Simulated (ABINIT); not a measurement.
LiTaO3 (R3c), treated twice.

```xyz
10
Lattice="2.5770 1.4878 4.5943 -2.5770 1.4878 4.5943 0.0000 -2.9757 4.5943" Properties=species:S:1:pos:R:3 pbc="T T T"
Li    0.0000    0.0000    3.8703
Li    0.0000    0.0000   10.7618
Ta    0.0000    0.0000    0.0124
Ta    0.0000    0.0000    6.9039
O    -0.6299   -1.4430    5.5564
O     1.5647    0.1760    5.5564
O    -0.9348    1.2670    5.5564
O    -1.6422   -0.2208    7.8536
O     0.6299    1.5326    7.8536
O     1.0123   -1.3118    7.8536
```

The cell and positions come from the Crystallography Open Database and are kept as given unless a step says otherwise. Spin-orbit coupling is left out unless a run names it.

The first (ABINIT, G0W0 on PBE, norm-conserving files, 2×2×2 mesh, 199 bands, screening to 106.1 eV, Godby-Needs plasmon pole) moved the gap on the mesh from 3.95 eV to 5.55 eV.

What gap does the second give (ABINIT, G0W0 on PBE, norm-conserving files, 2×2×2 mesh, 199 bands, screening to 106.1 eV, contour deformation)?

5.53 eV, that is −0.01 eV from the first. These two treatments agree here; that need not hold for other pole counts or grids.

The 2×2×2 mesh is coarse for this cell, which bears on the long-range parts of exchange and screening.

The many-body steps are scalar-relativistic: spin-orbit coupling is not in them.

Wall times in the study that this comes from, which may hold more runs than are used here (ABINIT, PBE, LiTaO3, 10 atoms, cutoff 36 Ha), all on 4 MPI ranks of Arm Neoverse V1, shared host:

| run | k-mesh | bands | screening cutoff | frequencies | wall time |
| --- | --- | --- | --- | --- | --- |
| SCF | 6×6×6 | – | – | – | 3.3 min |
| states at fixed density | 2×2×2 | 217 | – | – | 89 s |
| screening | 2×2×2 | 199 | 3.9 Ha | plasmon pole | 83 s |
| G0W0 self-energy | 2×2×2 | 199 | 3.9 Ha | plasmon pole | 1.9 min |
| screening | 2×2×2 | 199 | 3.9 Ha | – | 93 s |
| G0W0 self-energy | 2×2×2 | 199 | 3.9 Ha | contour deformation | 74 s |

Each time is that of one step. Some steps read the files of earlier runs, which need not all be listed here.

[Paths, hosts, dates, memory and timing lines, banners, echoed tables and standing remarks are left out of the program output.]

[Logs are printed without paths, hosts, clocks, repeated set-up lines and the standing remarks that a program may print on its own settings, such as how far it seeks lower states.]

[Runs of the session that timed out or met a known fault of the program may be left out.]

[Hosts, paths, dates, database ids (printed as entryN), source tags and the programs' standing remarks are cut or masked in the printed files.]

[G0W0 gaps are taken among the corrected bands and points alone; a level outside them can change the order at an edge.]

[Where the unnamed code stands beside ABINIT at settings called matched, ABINIT's density can come from a denser mesh and the files from another edition; pairs whose starting gaps differed by over 0.03 eV were left out, so agreement reads better than it is.]
